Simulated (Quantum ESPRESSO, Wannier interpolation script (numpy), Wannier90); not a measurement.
# Strain and the Hall conductivities of Ag, part 2 of 2

How sensitive is the Hall response of Ag to the lattice?

Quantum ESPRESSO and Wannier90; PBE, plane waves, spinors with spin–orbit coupling; Wannier interpolation.

So far. Step 2 (The state with spin–orbit coupling, Quantum ESPRESSO): The run, held to time reversal, converged; its Fermi energy lies at 17.76 eV on this program's zero. Step 7 (Self-consistent run, Quantum ESPRESSO): The run, held to time reversal, converged; its Fermi energy lies at 17.78 eV on this program's zero.

**9. Sums over the zone**

Level of this step: Wannier interpolation of PBE plane-wave DFT on spinors with spin-orbit coupling, PseudoDojo norm-conserving fully relativistic potentials; rigid bands, intrinsic parts (Wannier interpolation script (numpy)).

The same sums are made on Wannier90's model.

The input, berry.in:

```
seed = w
model = wannier90
reduce_mesh = true
fermi_energy = 17.78050
temperature = 300
threads = 4
electrons = 11
meshes = 42 42 42  90 90 90  132 132 132
outer_window = 9.47 53.92
frozen_window = 9.47 20.78
broadening = 0.1
```

Launch:

```sh
$ python berry.py berry.in
```

The log of the run:

```text
Wannier interpolation of Berry-phase quantities

 bands 38, functions 18, k-points 216 (6 6 6), neighbours 10
 states in the outer window: 28 to 36; frozen: 10 to 12
 subspace: Omega_I = 13.1429 A^2 [...]; least singular value of the projections 2.24e-01; [...]; share on the trial orbitals 0.9926
 total spread 21.3777 A^2
   n      centre (A)                     spread (A^2)
   1    0.0000    0.0000    0.0000     1.6653
   2    0.0000    0.0000    0.0000     1.6653
   3    0.0000    0.0000    0.0000     1.9056
   4    0.0000    0.0000    0.0000     1.9056
   5    0.0000    0.0000    0.0000     1.9958
   6    0.0000    0.0000    0.0000     1.9958
[...]
sums are averaged over 32 operations of the point group (16 with time reversal)
 Fermi level of the model for 11 electrons at 300 K: 17.4812 eV (-299 meV from the typed one)
 model ready after 6 s

 anomalous Hall conductivity at the Fermi level (S/cm)
   mesh            T = 0: yz          zx          xy    |  T: yz          zx          xy       seconds   points summed
   42   42   42          0.0         0.0         0.0  |         0.0         0.0         0.0       9.4     74088
   90   90   90          0.0         0.0         0.0  |         0.0         0.0         0.0       7.9     62208
  132  132  132          0.0         0.0         0.0  |         0.0         0.0         0.0      22.5    180144
 mesh 42 42 42: spin Hall z:xy x:yz y:zx      57.0      56.8      56.9; orbital    -597.4    -531.9    -583.5; Nernst   0.000   0.000   0.000
 mesh 90 90 90: spin Hall z:xy x:yz y:zx      56.9      56.8      56.9; orbital    -597.0    -531.2    -583.3; Nernst   0.000   0.000   0.000
 mesh 132 132 132: spin Hall z:xy x:yz y:zx      57.0      56.8      56.9; orbital    -597.0    -531.3    -583.2; Nernst   0.000   0.000   0.000
 largest part removed by the averaging on the shifted mesh 42 42 42 (noise of model and mesh): ahc 0, shc 0, ohc 1

 at the Fermi level, T = 300 K: states below 11.000, density of states 0.268 /eV a cell
[...]
plasma energies xx yy zz (eV):    9.029    9.029    9.056
[...]
spin Hall conductivity ((hbar/e) S/cm); rows current, columns field
   x         0.0        0.0        0.0
             0.0        0.0       56.8
             0.0      -56.9        0.0
   y         0.0        0.0      -56.8
             0.0        0.0        0.0
            56.9        0.0        0.0
   z         0.0       57.0        0.0
           -57.0        0.0        0.0
             0.0        0.0        0.0
 orbital (atom-centred) Hall conductivity ((hbar/e) S/cm); rows current, columns field
   x         0.0        0.0        0.0
             0.0        0.0     -531.3
             0.0      583.2        0.0
   y         0.0        0.0      531.3
             0.0        0.0        0.0
          -583.2        0.0        0.0
   z         0.0     -597.0        0.0
           597.0        0.0        0.0
             0.0        0.0        0.0
[...]
done after 46 s
```

It took 46 s on 4 threads of Arm Neoverse V2, shared host; peak memory 0.29 GiB.

The model's Fermi energy had to move by over 0.25 eV to hold the electrons, so its sums are not taken as properties.

Read from the output:

```yaml
least_singular_value_of_the_projections: 0.2238
miss_along_the_path_near_the_fermi_energy_r_m_s: 0.0274 eV
miss_along_the_path_near_the_fermi_energy_largest: 0.0763 eV
```

**10. The state with spin–orbit coupling, Quantum ESPRESSO**

The cell is changed (volume strain -0.030, counted from the unstrained cell), and the chain is run anew.

The cell differs from the one that the last finished run ended in (a 2.955 → 2.860 Å, b 2.955 → 2.860 Å, c 2.780 → 2.860 Å, α 61.9 → 60.0°, β 61.9 → 60.0°, γ 56.1 → 60.0°).

The input, scf.in:

```
&control
  calculation = 'scf', prefix = 'w', outdir = './tmp', pseudo_dir = './pseudo'
/
&system
  ibrav = 0, nat = 1, ntyp = 1
  ecutwfc = 70
  occupations = 'smearing', smearing = 'fd', degauss = 0.003675
  nbnd = 29
  noncolin = .true., lspinorb = .true.
/
&electrons
  conv_thr = 1e-09, mixing_beta = 0.4, mixing_mode = 'plain', electron_maxstep = 100
/
CELL_PARAMETERS angstrom
 0.00000000 2.02211475 2.02211475
 2.02211475 0.00000000 2.02211475
 2.02211475 2.02211475 0.00000000
ATOMIC_SPECIES
 Ag 1.0 Ag.upf
ATOMIC_POSITIONS crystal
 Ag 0.00000000 0.00000000 0.00000000
K_POINTS automatic
 9 9 9 0 0 0
```

Launch:

```sh
$ OMP_NUM_THREADS=1 mpirun -n 4 pw.x -nk 4 -in scf.in > scf.out
```

The log of the run:

```text
[excerpt: banner, timings and solver notes left out]
[banner, memory and clock lines left out]
     bravais-lattice index     =            0
     lattice parameter (alat)  =       5.4041  a.u.
     unit-cell volume          =     111.5948 (a.u.)^3
     number of atoms/cell      =            1
     number of atomic types    =            1
     number of electrons       =        19.00
     number of Kohn-Sham states=           29
[...]
The total energy is F=E-TS. E is the sum of the following terms:
     one-electron contribution =    -116.67573795 Ry
     hartree contribution      =      69.59698111 Ry
     xc contribution           =     -46.35641120 Ry
     ewald contribution        =    -216.57025978 Ry
     convergence has been achieved in  13 iterations
     XML data file, charge density, pseudopotentials, collected wavefunctions
                                        0.00s GPU  (     415 calls)
                                        0.00s GPU  (     415 calls)
[key lines of the parts left out:]
!    total energy              =    -310.00548696 Ry
the Fermi energy is    18.4405 ev
```

Wall time 11 s (4 MPI ranks).

Read from the output:

| Quantity | Value |
| --- | --- |
| Fermi energy | 18.44 eV |

The run, held to time reversal, converged; its Fermi energy lies at 18.44 eV on this program's zero.

**11. Wannier90**

Wannier90 is run for this member, with up to 200 localisation steps.

The input, w.win:

```
num_wann = 18
num_bands = 38
exclude_bands = 1-8
dis_win_max = 53.24
dis_froz_max = 21.44
dis_num_iter = 200
dis_conv_tol = 1e-7
dis_mix_ratio = 0.8
num_iter = 200
conv_tol = 1e-6
conv_window = 4
num_print_cycles = 50
guiding_centres = true
spinors = true
spn_formatted = true
write_u_matrices = true
begin projections
f=0.000000,0.000000,0.000000:s;p;d
end projections
begin unit_cell_cart
ang
 0.00000000 2.02211475 2.02211475
 2.02211475 0.00000000 2.02211475
 2.02211475 2.02211475 0.00000000
end unit_cell_cart
begin atoms_frac
Ag 0.00000000 0.00000000 0.00000000
end atoms_frac
mp_grid = 6 6 6
begin kpoints
 0.0000000000 0.0000000000 0.0000000000
 0.0000000000 0.0000000000 0.1666666667
 0.0000000000 0.0000000000 0.3333333333
 ... (the rest of the uniform mesh)
end kpoints
```

Launch:

```sh
$ OMP_NUM_THREADS=1 mpirun -n 4 wannier90.x w > wannier90.out
```

The log of the run:

```text
[excerpt: banners, tables of k-points and intermediate centres left out]
                                    SYSTEM
                                    ------
                              Lattice Vectors (Ang)
                    a_1     0.000000   2.022115   2.022115
                    a_2     2.022115   0.000000   2.022115
                    a_3     2.022115   2.022115   0.000000
                   Unit Cell Volume:      16.53664  (Ang^3)
                        Reciprocal-Space Vectors (Ang^-1)
                    b_1    -1.553617   1.553617   1.553617
[...]
 All done: wannier90 exiting
```

Read from the output:

| Item | Value |
| --- | --- |
| gauge-invariant spread | 13.72 Å² |
| diagonal spread | 1.97e-4 Å² |
| off-diagonal spread | 8.640 Å² |
| total spread | 22.36 Å² |

Interpolated by postw90 (geninterp) along a path through the zone, the model misses the run's bands near the Fermi energy by 46 meV r.m.s. (94 meV at most).

**12. Berry-phase sums**

The same sums are made on Wannier90's model.

The input, berry.in:

```
seed = w
model = wannier90
reduce_mesh = true
fermi_energy = 18.44048
temperature = 300
threads = 4
electrons = 11
meshes = 42 42 42  90 90 90  132 132 132
outer_window = 9.95 53.24
frozen_window = 9.95 21.44
broadening = 0.1
```

Launch:

```sh
$ python berry.py berry.in
```

The log of the run:

```text
Wannier interpolation of Berry-phase quantities

 bands 38, functions 18, k-points 216 (6 6 6), neighbours 8
 states in the outer window: 26 to 36; frozen: 10 to 12
 subspace: Omega_I = 13.7215 A^2 [...]; least singular value of the projections 2.19e-01; [...]; share on the trial orbitals 0.9907
 total spread 22.3617 A^2
   n      centre (A)                     spread (A^2)
   1    0.0000    0.0000    0.0000     1.7226
   2    0.0000    0.0000    0.0000     1.7226
   3    0.0000    0.0000    0.0000     2.1207
   4    0.0000    0.0000    0.0000     2.1207
   5    0.0000    0.0000    0.0000     2.1207
   6    0.0000    0.0000    0.0000     2.1207
[...]
sums are averaged over 96 operations of the point group (48 with time reversal)
 Fermi level of the model for 11 electrons at 300 K: 18.2055 eV (-235 meV from the typed one)
 model ready after 3 s

 anomalous Hall conductivity at the Fermi level (S/cm)
   mesh            T = 0: yz          zx          xy    |  T: yz          zx          xy       seconds   points summed
   42   42   42          0.0         0.0         0.0  |         0.0         0.0         0.0       9.4     74088
   90   90   90          0.0         0.0         0.0  |         0.0         0.0         0.0       3.5     25920
  132  132  132          0.0         0.0         0.0  |         0.0         0.0         0.0       8.9     70848
 mesh 42 42 42: spin Hall z:xy x:yz y:zx      58.5      58.5      58.5; orbital    -531.6    -531.6    -531.6; Nernst   0.000   0.000   0.000
 mesh 90 90 90: spin Hall z:xy x:yz y:zx      58.5      58.5      58.5; orbital    -531.3    -531.3    -531.3; Nernst   0.000   0.000   0.000
 mesh 132 132 132: spin Hall z:xy x:yz y:zx      58.5      58.5      58.5; orbital    -531.6    -531.6    -531.6; Nernst   0.000   0.000   0.000
 largest part removed by the averaging on the shifted mesh 42 42 42 (noise of model and mesh): ahc 0, shc 0, ohc 1

 at the Fermi level, T = 300 K: states below 11.000, density of states 0.261 /eV a cell
[...]
plasma energies xx yy zz (eV):    9.141    9.141    9.141
[...]
spin Hall conductivity ((hbar/e) S/cm); rows current, columns field
   x         0.0        0.0        0.0
             0.0        0.0       58.5
             0.0      -58.5        0.0
   y         0.0        0.0      -58.5
             0.0        0.0        0.0
            58.5        0.0        0.0
   z         0.0       58.5        0.0
           -58.5        0.0        0.0
             0.0        0.0        0.0
 orbital (atom-centred) Hall conductivity ((hbar/e) S/cm); rows current, columns field
   x         0.0        0.0        0.0
             0.0        0.0     -531.6
             0.0      531.6        0.0
   y         0.0        0.0      531.6
             0.0        0.0        0.0
          -531.6        0.0        0.0
   z         0.0     -531.6        0.0
           531.6        0.0        0.0
             0.0        0.0        0.0
[...]
done after 25 s
```

Run time: 25 s. Hardware: 4 threads; peak memory 0.26 GiB.

Counting electrons on the dense mesh moves the Fermi energy by -235 meV from the typed one; the mesh and smearing of the self-consistent run and the miss of the model all enter. All sums of the script use the moved value.

The model follows the run's bands within 1.5 eV of the Fermi energy to 46 meV r.m.s. and 94 meV at worst, inside the 50 and 400 meV that were set as limits.

On the meshes from coarse to fine the spin Hall component z:xy at 300 K reads 58, 58 and 58 (hbar/e) S/cm. The last step changes it by under 1 %, so at the Fermi energy the sum has settled for this model.

**13. What came out**

```yaml
comparison: none obtained
```

**Reading.** Fewer than two runs gave values that stand (unstrained: the model's Fermi energy moved too far and axial strain +0.080: the model's Fermi energy moved too far), so the series gives no comparison.

[Logs and program files are shortened in this print: banners, set-up blocks, solver, clock and traceback lines can be left out without a mark of their own.]

[Logs are printed without paths, hosts, clocks, repeated set-up lines and the standing remarks that a program may print on its own settings, such as how far it seeks lower states.]

[Hosts, paths, dates, database ids (printed as entryN), source tags and the programs' standing remarks are cut or masked in the printed files.]

[Where a cell is said to come from a database of computed structures, the database is the Materials Project.]

[Lattice constants of own cells that a recipe calls measured were typed without a cited source.]

[This study's Quantum ESPRESSO runs used version 7.5.]
